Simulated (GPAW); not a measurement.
# Second-order optical response of ZnSe (Stilleite)

Aim: the second-order susceptibility of ZnSe (Stilleite), which has no centre of inversion.

Main program and level: GPAW 26.7.0; DFT, LDA, plane-wave PAW (GPAW data sets), scalar-relativistic, independent-particle second-harmonic generation.

## (1) The structure

Symmetry: F-43m, No. 216, cubic system. The conventional cell has a = 5.668 Å, b = 5.668 Å, c = 5.668 Å, α = 90.00°, β = 90.00°, γ = 90.00°. Se has 4 Zn at 2.45 Å nearest. Zn has 4 Se at 2.45 Å nearest. Farther neighbours and most contacts between anions are not listed.

## (2) Ground state

First the ground state: is it a metal or has it a gap?

This step: DFT, LDA, plane-wave PAW (GPAW data sets), scalar-relativistic, ground state (GPAW 26.7.0).

gs.py reads:

```python
from ase import Atoms
from ase.dft.bandgap import bandgap
from gpaw import GPAW, PW, FermiDirac

atoms = Atoms(['Se', 'Zn'],
              cell=[[0.000000000000, 2.833800000000, 2.833800000000],
                    [2.833800000000, 0.000000000000, 2.833800000000],
                    [2.833800000000, 2.833800000000, 0.000000000000]],
              scaled_positions=[[0.750000000000, 0.750000000000, 0.750000000000],
                                [0.000000000000, 0.000000000000, 0.000000000000]],
              pbc=[True, True, True])
atoms.calc = GPAW(mode=PW(500), xc='LDA', kpts={'size': (7, 7, 7), 'gamma': True},
                  occupations=FermiDirac(0.05), maxiter=150, txt='gs.txt')
print('energy (eV)', atoms.get_potential_energy())
print('Fermi level (eV)', atoms.calc.get_fermi_level())
print('valence electrons', atoms.calc.get_number_of_electrons())
print('gap (eV)', bandgap(atoms.calc, output=None)[0])
print('direct gap (eV)', bandgap(atoms.calc, direct=True, output=None)[0])
atoms.calc.write('gs.gpw')
```

Command:

```console
OMP_NUM_THREADS=1 python gs.py
```

Numbers of over 12 decimals in the logs are rounded to 6 here.

The program printed:

```text
__  _  _
 | _ |_)|_||  |
 |__||  | ||/\| - 26.7.0

Versions:
  Python: 3.12.14
  ASE:    3.29.0
  Numpy:  2.5.5
  Scipy:  1.18.1
  Libxc:  7.0.0

Input parameters:
  mode=PW(ecut=500.0),
  kpts=MonkhorstPack(size=(7, 7, 7), gamma=True),
  maxiter=150,
  occupations=Occupations(name='fermi-dirac', width=0.05, fixmagmom=False),
  xc=XC(name='LDA')

Diagonalizing LCAO Hamiltonian
Converting LCAO to pw mode

[...]
|          1 |        -3.075 |     2.000 |
|          2 |        -3.075 |     2.000 |
[...]
|         11 |         9.269 |     0.000 |
|         12 |         9.269 |     0.000 |

Gap: 1.044 eV
Transition (v -> c):
  (s=0, k=0, n=8, [0.00, 0.00, 0.00]) -> (s=0, k=0, n=9, [0.00, 0.00, 0.00])
No difference between direct/indirect transitions

--- standard output ---
energy (eV) -7.437766
Fermi level (eV) 4.104614
valence electrons 18.0
gap (eV) 1.044386
direct gap (eV) 1.044386
[key lines of the parts left out:]
Converged in 9 steps
Free energy:      -7.437766
dipole moment: (-7.137800, -7.137800, -7.137800)  # |e|*Ang
```

It took 7.9 s on 1 thread of Arm Neoverse V1, shared host; peak memory 0.13 GiB.

This step gave:

* energy: -7.438 eV
* Fermi energy: 4.105 eV
* gap on the k-mesh: 1.044 eV
* direct gap on the mesh: 1.044 eV
* electrons: 18

There is a gap, 1.04 eV on this mesh (points off the mesh can give less).

## (3) Momentum matrix elements

First the matrix elements, on the mesh without point-group folding.

This step: DFT, LDA, plane-wave PAW (GPAW data sets), scalar-relativistic, bands at fixed density, momentum matrix elements (GPAW 26.7.0).

nlo.py reads:

```python
from ase.dft.bandgap import bandgap
from gpaw import GPAW, FermiDirac
from gpaw.nlopt.matrixel import make_nlodata

calc = GPAW('gs.gpw').fixed_density(kpts={'size': (10, 10, 10), 'gamma': False}, nbands=25, convergence={'bands': 19},
                                    occupations=FermiDirac(0.001), symmetry={'point_group': False, 'time_reversal': True}, txt='nlo.txt')
print('gap (eV)', bandgap(calc, output=None)[0])
print('direct gap (eV)', bandgap(calc, direct=True, output=None)[0])
print('top band over the Fermi level (eV)', min(calc.get_eigenvalues(kpt=k)[18] for k in range(len(calc.get_ibz_k_points()))) - calc.get_fermi_level())
calc.write('nlo.gpw', mode='all')
make_nlodata('nlo.gpw', ni=0, nf=19).write('mml.npz')
```

Command:

```console
OMP_NUM_THREADS=1 python nlo.py
```

The program printed:

```text
Diagonalizing LCAO Hamiltonian
Converting LCAO to pw mode
convergence criteria:
- Maximum integral of absolute [eigenst]ate change: 4e-08 eV^2 / valence electron
maximum number of iterations: 150

SCF iterations
|iter     |      energy | eigst |  dens |
|iter:   1||             | +2.42 |       |
|iter:   2||             | +1.04 |       |
|iter:   3||             | +0.31 |       |
[...]
|iter:   7||             | -5.56 |       |
|iter:   8||             | -6.83 |       |
|iter:   9||             | -7.46c|       |
SCF steps: 9
  __  _  _
 | _ |_)|_||  |
[...]
Versions:
  Python: 3.12.14
  ASE:    3.29.0
  Numpy:  2.5.5
  Scipy:  1.18.1
  Libxc:  7.0.0

Input parameters:
  mode=PW(ecut=500.0),
  convergence={'bands': 19},
  gpts=array([21, 21, 21]),
  kpts=MonkhorstPack(size=(10, 10, 10), gamma=False),
  maxiter=150,
  nbands=25,
  occupations=Occupations(name='fermi-dirac', width=0.001, fixmagmom=False),
  parallel={},
  symmetry=Symmetry(point_group=False),
  xc=XC(name='LDA')

--- standard output ---
gap (eV) 1.392394
direct gap (eV) 1.392394
top band over the Fermi level (eV) 12.702442
At least 0.02 GB of memory is required on master.
Calculating momentum matrix elements for spin channel 0.
10.744929s |----------------------------------------| Time: 5.201s
```

Elapsed: 4.4 min, on 1 thread; peak memory 0.56 GiB.

Numbers from this step:

```
direct gap on the mesh : 1.392 eV
```

## (4) Second-harmonic generation

χ(2) couples two photons to one and vanishes in a crystal with a centre of inversion.

This step: DFT, LDA, plane-wave PAW (GPAW data sets), scalar-relativistic, independent-particle second-harmonic generation (GPAW 26.7.0).

shg.py reads:

```python
import numpy as np
from gpaw.mpi import world
from gpaw.nlopt.basic import NLOData
from gpaw.nlopt.shg import get_shg

nlodata = NLOData.load('mml.npz', comm=world)
w = np.linspace(0.05, 6, 121)
for pol in ['xyz']:
    x = get_shg(nlodata, freqs=w, eta=0.1, pol=pol, eshift=0.5, gauge='lg', out_name=f'shg_{pol}.npy')
    np.savetxt(f'shg_{pol}.txt', np.c_[w, x[1].real * 1e12, x[1].imag * 1e12], fmt='%.5g', header='eV, Re and Im chi(2) in pm/V')
```

Command:

```console
OMP_NUM_THREADS=1 python shg.py
```

The program printed:

```text

--- standard output ---
Calculating SHG spectrum (in 1 cores).
Calculation in the lg gauge for element xyz.
At least 49.58 MB of memory is required.
43.373704s |----------------------------------------| Time: 21.605s
```

Wall time 22 s (1 thread); peak memory 0.1 GiB.

Read-outs, printed or worked out from the files:

| Item | Value |
| --- | --- |
| largest chi(2) component at low energy | 78.78 pm/V |
| largest chi(2) at a resonance | 307.7 pm/V |

Table of |χ(2)(−2ω;ω,ω)|, xyz by pump photon energy:

pump photon energy (eV), |χ(2)(−2ω;ω,ω)|, xyz (pm/V) and a bar:
```
      0.2         81 ######
      0.4         87 #######
      0.6        101 ########
      0.8        134 ############
      1.0        115 ##########
      1.2        133 ############
      1.4        113 ##########
      1.6        125 ###########
      1.8        163 ###############
      2.0        174 #################
      2.2        182 #################
      2.4        171 ################
      2.6        116 ##########
      2.8        197 ###################
      3.0        208 ####################
      3.2        261 ##########################
      3.4        293 ##############################
      3.6        153 ##############
      3.8        273 ############################
      4.0         94 ########
      4.2         89 #######
      4.4         74 #####
      4.6         62 ####
      4.8         56 ###
      5.0         58 ####
      5.2         58 ###
      5.4         27 
      5.6         93 #######
      5.8         37 #
      6.0         51 ###
```

## (5) Shift current

Without inversion, absorption moves charge within the cell, which gives a direct current under uniform light.

This step: DFT, LDA, plane-wave PAW (GPAW data sets), scalar-relativistic, independent-particle shift current (GPAW 26.7.0).

shift.py reads:

```python
import numpy as np
from ase.units import Ha
from gpaw.mpi import world
from gpaw.nlopt.basic import NLOData
from gpaw.nlopt.shift import get_shift

nlodata = NLOData.load('mml.npz', comm=world)
w = np.linspace(0.0, 8, 121)
for pol in ['xyz']:
    x = get_shift(nlodata, freqs=w, eta=0.2, pol=pol, eshift=0.5 / Ha, Etol=0.01, out_name=f'shift_{pol}.npy')
    np.savetxt(f'shift_{pol}.txt', np.c_[w, x[1].real * 1e6], fmt='%.5g', header='eV, sigma in uA/V^2')
```

Command:

```console
OMP_NUM_THREADS=1 python shift.py
```

The program printed:

```text

--- standard output ---
Calculating shift current (in 1 cores).
Calculation for element xyz.
At least 49.58 MB of memory is required.
1.918197s |----------------------------------------| Time: 0.835s
```

Elapsed: 1.6 s, on 1 thread; peak memory 0.1 GiB.

This step gave:

* largest shift conductivity in size: 36.94 uA/V²

Table of shift-current conductivity, xyz by photon energy:

```csv
photon energy (eV),"shift-current conductivity, xyz (uA/V²)"
0.0,0
0.2,0.0521
0.4,0.107
0.6,0.167
0.8,0.239
1.0,0.329
1.2,0.457
1.4,0.670
1.6,1.13
1.8,2.26
2.0,2.54
2.2,2.44
2.4,3.34
2.6,4.51
2.8,4.40
3.0,4.62
3.2,5.06
3.4,7.84
3.6,8.70
3.8,8.06
4.0,8.02
4.2,12.4
4.4,15.4
4.6,17.9
4.8,17.8
5.0,19.6
5.2,21.3
5.4,26.8
5.6,35.4
5.8,35.0
6.0,29.8
6.2,27.1
6.4,26.2
6.6,23.0
6.8,21.3
7.0,22.4
7.2,24.6
7.4,19.3
7.6,13.9
7.8,15.8
8.0,17.3
```

## (6) What came out

| Quantity | Value |
| --- | --- |
| largest chi(2) component at low energy (second-harmonic generation, xyz, scissors 0.5 eV) | 78.8 pm/V |
| largest shift conductivity in size (shift current, scissors 0.5 eV) | 36.9 uA/V² |

What this shows: The largest component at low energy is 78.8 pm/V with a scissors shift of 0.5 eV; the highest resonance of the components run reaches 308 pm/V on the program's fine grid, a height that hangs on mesh and broadening. Heights and fine structure depend on the k-mesh and the broadening typed. These are independent-particle sums without local fields or excitons; the scissors shift is typed, and χ(2) falls as the gap grows.

[Machine, clock and banner lines and Python warnings are left out of the logs.]

[Logs are printed without paths, hosts, clocks, repeated set-up lines and the standing remarks that a program may print on its own settings, such as how far it seeks lower states.]

[Hosts, paths, dates, database ids (printed as entryN), source tags and the programs' standing remarks are cut or masked in the printed files.]
